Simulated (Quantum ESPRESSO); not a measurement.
Two runs for the Te K edge of atom 1 in InTe (Pm-3m). Run A: Quantum ESPRESSO XSpectra, LDA, excited-electron core hole (neutral cell), 8-atom cell with 6.3 Å between holes, 5×5×5 k points, dipole transitions, Lorentzian half width 0.4 eV. Run B differs in one choice.

Energy from the energy zero of the input (xe0, at the border of filled and empty states); intensity scaled to a mean of 1 over the first 20 eV:

```tsv
E (eV)	A	B
-2.0	0.07	0.07
-1.5	0.10	0.08
-1.0	0.14	0.12
-0.5	0.27	0.19
0.0	0.58	0.47
0.5	0.79	0.86
1.0	1.07	0.91
1.5	0.87	0.81
2.0	0.85	0.99
2.5	1.06	1.34
3.0	1.35	1.38
3.5	1.40	1.55
4.0	1.66	1.66
4.5	1.49	1.15
5.0	1.12	1.21
5.5	1.26	1.38
6.0	1.43	1.14
6.5	1.05	0.84
7.0	0.83	0.69
7.5	0.70	0.72
8.0	0.75	0.72
8.5	0.67	0.64
9.0	0.67	0.76
9.5	0.75	0.82
10.0	0.84	0.91
10.5	0.87	0.86
11.0	0.92	1.06
11.5	1.07	1.13
12.0	1.15	1.12
12.5	1.08	0.98
13.0	0.93	0.91
13.5	0.92	1.07
14.0	1.15	1.00
14.5	0.93	0.98
15.0	1.01	1.01
15.5	0.98	0.87
16.0	0.86	0.93
16.5	0.93	0.86
17.0	0.83	0.95
17.5	0.97	1.02
18.0	1.07	1.14
18.5	1.05	0.84
19.0	0.82	0.94
19.5	0.98	1.07
20.0	1.08	1.07
20.5	1.07	1.15
21.0	1.16	1.06
21.5	1.00	0.94
22.0	0.92	0.99
22.5	1.08	1.28
23.0	1.29	1.33
23.5	1.31	1.21
24.0	1.19	1.21
24.5	1.20	1.05
25.0	1.00	1.00
25.5	1.08	1.33
26.0	1.42	1.55
26.5	1.58	1.47
27.0	1.40	1.30
27.5	1.26	1.24
28.0	1.27	1.29
28.5	1.26	1.24
29.0	1.20	1.04
29.5	1.03	0.99
30.0	0.97	0.92
30.5	0.91	0.81
31.0	0.77	0.73
31.5	0.76	0.83
32.0	0.85	0.86
```

**Question.** What was changed?
a) the k mesh of the field
b) the plane-wave cutoff
c) the k mesh of the spectrum
d) the broadening

(a): run B changes the k-point spacing of the field to 0.6. The scaled spectrum changes by 12 % r.m.s. The highest intensity below 24 eV goes from 4.2 eV (1.78) to 3.8 eV (1.81). Other settings could leave a like mark; this is the one that was changed.

Wall times in the study that this comes from, which may hold more runs than are used here (LDA, InTe, cutoff 41 Ry), all on 4 MPI ranks of Arm Neoverse V2, shared host:

| program | run | atoms | k-mesh | core hole | runs | wall time |
| --- | --- | --- | --- | --- | --- | --- |
| Quantum ESPRESSO's pw.x | SCF | 2 | 7×7×7 | – | 1 | 2.5 s |
| Quantum ESPRESSO's pw.x | SCF | 8 | 5×5×5 | XCH | 1 | 21 s |
| Quantum ESPRESSO's xspectra.x | absorption spectrum | 8 | 5×5×5 | XCH | 2 | 86 to 87 s each |
| Quantum ESPRESSO's pw.x | SCF | 8 | 3×3×3 | XCH | 1 | 11 s |

Each time is that of one step. Some steps read the files of earlier runs, which need not all be listed here.

[Banner, clock and machine lines of the logs are left out without a mark of their own.]

[Logs are printed without paths, hosts, clocks, repeated set-up lines and the standing remarks that a program may print on its own settings, such as how far it seeks lower states.]

[Hosts, paths, dates, database ids (printed as entryN), source tags and the programs' standing remarks are cut or masked in the printed files.]

[Lists of maxima count a maximum above −3 eV only where it reaches 4 % of the highest in the window and stands out from its surroundings by 2 % of it (1.5 % where it reaches 55 %); shoulders and weaker maxima are passed over, and of the rest the first, up to two pre-edge ones and the few strongest are named.]

[This study's Quantum ESPRESSO runs used version 7.5.]
